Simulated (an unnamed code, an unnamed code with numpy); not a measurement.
## Carriers in AlAs

Wanted: the gap, valleys, effective masses and constant-relaxation-time transport of AlAs.

Method: DFT PBE, scalar-relativistic, plane waves, norm-conserving pseudopotentials, in the unnamed code.

This is a report of a sequence of runs, with most program output left out.

## 1. The starting structure

It takes space group F-43m (No. 216, cubic). Conventional cell: a = 5.661 Å, b = 5.661 Å, c = 5.661 Å, α = 90.00°, β = 90.00°, γ = 90.00°. Nearest to Al lie 4 As at 2.45 Å. Nearest to As lie 4 Al at 2.45 Å. Farther neighbours are not listed.

## 2. A first look on a coarse mesh

A coarse mesh with broad smearing shows cheaply whether there is a gap and how far the cell is from rest. The later settings follow from it.

The input, input.yaml:

```yaml
crystal:
  lattice:
    - [0.0, 2.8304, 2.8304]
    - [2.8304, 0.0, 2.8304]
    - [2.8304, 2.8304, 0.0]
  atoms:
    - { symbol: Al, position: [0.0, 0.0, 0.0] }
    - { symbol: As, position: [0.75, 0.75, 0.75] }
kpoints:
  mp_grid: { grid: [6, 6, 6] }
hamiltonian:
  xc: pbe
  pseudopotentials: { kind: nc }
scf:
  occupations: { method: gaussian, width: 0.05 }
output:
  forces: true
  stress: true
  eigenvalues: true
```

On the command line:

```bash
$ dft run input.yaml --threads 4 --pin off --max-ram 9216MiB --backend cpu --events-out ev --progress --plain --runs-dir out
```

Run time: 1.1 s. Hardware: 4 threads of Arm Neoverse V1, shared host; peak memory 0.32 GiB; 3.9 s of CPU time.

This step gave:

| Property | Result |
| --- | --- |
| free energy | -3054.4657 eV |
| pressure | 2.611 GPa |
| energy per atom | -1527.2328 eV |
| volume per atom | 22.67 Å³ |
| VBM k | 0, 0, 0 |
| CBM k | 0, -0.5, -0.5 |
| gap on the ground-state mesh | 1.439 eV |
| direct gap on the ground-state mesh | 2.043 eV |

The cell starts compressed (2.6 GPa), and the mesh shows a gap of 1.44 eV.

## 3. The cell as tabulated

The cell keeps its given size, so that the results do not carry the functional's error in volume. Symmetry or small forces leave the ions in place.

input.yaml, the sections that differ from step 2:

```yaml
kpoints:
  mp_grid: { grid: [8, 8, 8] }
scf:
  occupations: { method: gaussian, width: 0.02 }
output:
  forces: true
  stress: true
  eigenvalues: true
  populations: true
  write_density: true
  write_potential: true
  elf: true
  volumetric_format: npy
# crystal, hamiltonian: as in step 2
```

Wall time 2.6 s (4 threads); peak memory 0.38 GiB; 9.9 s of CPU time.

This step gave:

```
free energy                         : -3054.4761 eV
pressure                            : 2.594 GPa
energy per atom                     : -1527.2381 eV
gap on the ground-state mesh        : 1.443 eV
direct gap on the ground-state mesh : 2.044 eV
```

Valence density in the ac plane of a cell with a along [110], b along [-110] and c along [001] of the cube at fractional y = 0.000, with atoms of Al and As within 0.2 Å of it. It is the smooth field of the valence electrons, not physical close to the nuclei.

Values in units of 1e0 e/Å³, 8 rows by 16 columns, each cell a mean:
```
0.1 0.1 0.1 0.1 0.1 0.1 0.1 0.1 0.1 0.1 0.1 0.1 0.1 0.1 0.1 0.1
0.2 0.1 0.1 0.0 0.0 0.0 0.1 0.1 0.2 0.1 0.1 0.0 0.0 0.0 0.1 0.1
0.1 0.0 0.0 0.0 0.0 0.0 0.0 0.1 0.1 0.0 0.0 0.0 0.0 0.0 0.0 0.1
0.0 0.0 0.1 0.1 0.1 0.1 0.0 0.0 0.0 0.0 0.1 0.1 0.1 0.1 0.0 0.0
0.0 0.1 0.2 0.5 0.7 0.3 0.1 0.0 0.0 0.1 0.2 0.5 0.7 0.3 0.1 0.0
0.1 0.2 0.8 8.3 8.8 2.3 0.3 0.1 0.1 0.2 0.8 8.3 8.8 2.3 0.3 0.1
0.2 0.3 0.8 6.2 7.5 1.6 0.4 0.2 0.2 0.3 0.8 6.2 7.5 1.6 0.4 0.2
0.1 0.2 0.3 0.4 0.4 0.3 0.3 0.1 0.1 0.2 0.3 0.4 0.4 0.3 0.3 0.1
```
Columns run along a (8.0 Å), rows up along c (5.7 Å), edges of the conventional cell, whose origin can differ from the input's. Atoms in or near the plane, at fractional coordinates: Al at (0.50, 0.00), Al at (0.00, 0.00), As at (0.75, 0.25), As at (0.25, 0.25).

ELF in the ac plane of a cell with a along [110], b along [-110] and c along [001] of the cube at fractional y = 0.000, with atoms of Al and As within 0.2 Å of it. It is the smooth field of the valence electrons, not physical close to the nuclei.

Ten even steps from '_' (0.01) to '@' (0.89), each cell a mean:
```
____--====--======..______--====--======..__
::::::::........::::::::::::::........::::::
==--::..________..--====--::..________..--==
--::..__________..::::--::..__________..::::
....________________......________________..
____________________________________________
______..::----..____________..::----..______
____..--++****==::________..--++****==::____
__..--++**++++**==::____..--++**++++**==::__
__::++++------==++==..__::++++------==++==..
::==##--==::----****--::==##--==::----****--
==##%%====..----##%%++==##%%====..----##%%++
==%%@@##------++@@@@**==%%@@##------++@@@@**
..##@@@@##++**%%@@@@--..##@@@@##++**%%@@@@--
__::##%%######%%%%++____::##%%######%%%%++__
```
Columns run along a (8.0 Å), rows up along c (5.7 Å), edges of the conventional cell, whose origin can differ from the input's. Atoms in or near the plane, at fractional coordinates: Al at (0.50, 0.00), Al at (0.00, 0.00), As at (0.75, 0.25), As at (0.25, 0.25).

Electrostatic potential energy in the ac plane of a cell with a along [110], b along [-110] and c along [001] of the cube at fractional y = 0.000, with atoms of Al and As within 0.2 Å of it. With pseudopotentials it is smooth inside the atoms' cores, unlike the true potential.

Ten even steps from '0' (-81 eV) to '9' (11 eV), each cell a mean:
```
1489999986214899999862
6789999998667899999986
8999999999889999999998
9999999999999999999999
9999999999999999999999
9999999999999999999999
9999999999999999999999
9999999999999999999999
9999888999999998889999
9998534799999985347999
9997100589999971005899
9997100489999971004899
8898524788888985247888
3689888987436898889874
1379999985113799999851
```
Columns run along a (8.0 Å; values clipped at the 3rd and 97th percentile), rows up along c (5.7 Å), edges of the conventional cell, whose origin can differ from the input's. Atoms in or near the plane, at fractional coordinates: Al at (0.50, 0.00), Al at (0.00, 0.00), As at (0.75, 0.25), As at (0.25, 0.25).

## 4. Bands over the whole zone

Transport needs the bands over the whole zone. They are solved at fixed density on 16×16×16 points, with empty bands.

input.yaml, the sections that differ from step 3:

```yaml
kpoints:
  mp_grid: { grid: [8, 8, 8] }
  band_path:
    path:
      - [[0.0, 0.0, 0.0], [-0.5, -0.5, 0.0], [-0.375, -0.375, 0.25]]
      - [[-0.375, 0.0, 0.375], [0.0, 0.0, 0.0], [0.0, 0.0, 0.5], [-0.5, -0.25, 0.25], [-0.5, -0.5, 0.0]]
    npoints: 8
scf:
  occupations: { method: gaussian, width: 0.01 }
  n_extra_bands: 8
output:
  eigenvalues: true
  boltztrap: { nscf_kmesh: [16, 16, 16] }
checkpoint:
  read: start.run
  write: ck
  compress: false
  write_wavefunctions: false
  write_every: 100000
# crystal, hamiltonian: as in step 3
```

It took 11 s on 4 threads; peak memory 0.48 GiB.

Electronic bands along the path, in eV, zero at the Fermi level of the run; v1 is the highest filled band, c1 the lowest empty one:

| point | v3 | v2 | v1 | c1 | c2 | c3 | c4 |
| --- | --- | --- | --- | --- | --- | --- | --- |
| Γ | -0.72 | -0.72 | -0.72 | 1.32 | 3.58 | 3.58 | 3.58 |
| halfway | -3.93 | -2.06 | -2.06 | 1.87 | 3.06 | 6.12 | 6.12 |
| X | -6.15 | -2.89 | -2.89 | 0.72 | 1.58 | 9.61 | 9.61 |
| halfway | -6.07 | -3.43 | -2.79 | 1.08 | 2.31 | 8.82 | 8.87 |
| U | -5.89 | -4.13 | -2.52 | 1.52 | 4.26 | 7.46 | 7.61 |
| jump to K | -5.89 | -4.13 | -2.52 | 1.52 | 4.26 | 7.46 | 7.61 |
| halfway | -4.40 | -2.71 | -1.18 | 2.99 | 4.25 | 4.47 | 5.21 |
| Γ | -0.72 | -0.72 | -0.72 | 1.32 | 3.58 | 3.58 | 3.58 |
| halfway | -4.10 | -1.20 | -1.20 | 1.89 | 4.20 | 4.20 | 5.73 |
| L | -6.29 | -1.54 | -1.54 | 1.42 | 3.97 | 3.97 | 7.04 |
| halfway | -5.98 | -3.41 | -2.26 | 2.95 | 3.53 | 5.97 | 6.93 |
| W | -5.80 | -3.89 | -3.54 | 3.61 | 4.92 | 4.99 | 5.35 |
| halfway | -6.00 | -3.41 | -3.25 | 1.78 | 2.69 | 7.41 | 8.14 |
| X | -6.15 | -2.89 | -2.89 | 0.72 | 1.58 | 9.61 | 9.61 |

The path shows an indirect gap of 1.44 eV (valence top at Γ, conduction bottom at X). The least direct gap is 2.04 eV.

## 5. Curvature at the band edges

Central differences along 13 directions give the curvature at each extremum. Two step lengths are used, which the caption names.

input.yaml, the sections that differ from step 4:

```yaml
kpoints:
  mp_grid: { grid: [8, 8, 8] }
output:
  eigenvalues: true
  eigenstates:
    kpoints:
      - [0.0, -0.5, -0.5]
      - [0.0, -0.496396223, -0.496396223]
      - [0.003603777, -0.5, -0.496396223]
      - [0.003603777, -0.496396223, -0.5]
      - [0.002548255, -0.497451745, -0.494903489]
      - [-0.002548255, -0.497451745, -0.5]
      - [0.002548255, -0.494903489, -0.497451745]
      - [-0.002548255, -0.5, -0.497451745]
      [... 204 more points cut here ...]
# crystal, hamiltonian, scf, checkpoint: as in step 4
```

Run time: 14 s. Hardware: 4 threads; peak memory 0.58 GiB.

Numbers from this step:

* gap: 1.443 eV
* least direct gap at the extrema: 2.044 eV

Principal masses from central differences at 0.008 and 0.03 1/Å; none where several bands meet, where no mass tensor could be fitted or where the gap at the point is too small for a parabola. Band extrema:

| band | point | k1 | k2 | k3 | valleys in the zone | degeneracy | E - E_VBM (eV) | direct gap there (eV) | m1 (m_e) | m2 (m_e) | m3 (m_e) | DOS mass of one valley (m_e) | conductivity mass (m_e) | non-parabolicity (1/eV) |
| --- | --- | --- | --- | --- | --- | --- | --- | --- | --- | --- | --- | --- | --- | --- |
| conduction | X | 0 | -0.5 | -0.5 | 3 | 1 | 1.443 | 3.612 | 0.238 | 0.238 | 0.855 | 0.365 | 0.314 | - |
| conduction | Γ | 0 | 0 | 0 | 1 | 1 | 2.044 | 2.044 | 0.113 | 0.113 | 0.113 | 0.113 | 0.113 | 0.63 |
| conduction | L | 0 | 0 | -0.5 | 4 | 1 | 2.142 | 2.965 | 0.143 | 0.143 | 1.66 | 0.325 | 0.206 | - |
| valence | Γ | 0 | 0 | 0 | 1 | 3 | 0 | 2.044 | - | - | - | - | - | - |

Cartesian directions of the cell. Directional masses, by row:

| band | point | branch from the edge | offset from the edge (eV) | m along 100 (m_e) | m along 010 (m_e) | m along 001 (m_e) | m along 110 (m_e) | m along 101 (m_e) | m along 011 (m_e) | m along 111 (m_e) |
| --- | --- | --- | --- | --- | --- | --- | --- | --- | --- | --- |
| conduction | X | 1 | 0 | 0.855 | 0.238 | 0.238 | 0.372 | 0.372 | 0.238 | 0.314 |
| conduction | Γ | 1 | 0 | 0.113 | 0.113 | 0.113 | 0.113 | 0.113 | 0.113 | 0.113 |
| conduction | L | 1 | 0 | 0.206 | 0.206 | 0.206 | 0.367 | 0.143 | 0.143 | 0.16 |
| valence | Γ | 1 | 0 | 0.48 | 0.48 | 0.48 | 5.1 | 5.1 | 5.1 | 1.21 |
| valence | Γ | 2 | 0 | 0.48 | 0.48 | 0.48 | 0.48 | 0.48 | 0.48 | 1.21 |
| valence | Γ | 3 | 0 | 0.119 | 0.119 | 0.119 | 0.0972 | 0.0972 | 0.0972 | 0.0916 |

Band alignment, in eV, zero at the valence-band maximum:

|  | energy (eV) |
| --- | --- |
| conduction X | 1.44 |
| conduction Γ | 2.04 |
| conduction L | 2.14 |
| valence Γ | 0.00 |
| valence Γ | 0.00 |
| valence Γ | 0.00 |

The refined gap is 1.443 eV, within a few meV of the value on the ground-state mesh. The valence top is threefold here, which spin–orbit coupling would split.

## 6. Boltzmann transport at constant relaxation time

Boltzmann transport with one relaxation time: doping only moves the chemical potential, and τ drops out of the Seebeck and Hall coefficients.

This step: DFT PBE, scalar-relativistic, plane waves, norm-conserving pseudopotentials (unnamed code with numpy post-processing).

Numbers from this step:

```yaml
hole_density_of_states_mass_at_300_k: 1.8 m_e, all valleys
electron_density_of_states_mass_at_300_k: 0.764 m_e, all valleys; rough where light
gap_used: 1.443 eV
```

(Continued in part 2 of 2.)

[Launcher and loader lines and one remark on files are left out of these logs.]

[Logs are printed without paths, hosts, clocks, repeated set-up lines and the standing remarks that a program may print on its own settings, such as how far it seeks lower states.]

[Hosts, paths, dates, database ids (printed as entryN), source tags and the programs' standing remarks are cut or masked in the printed files.]
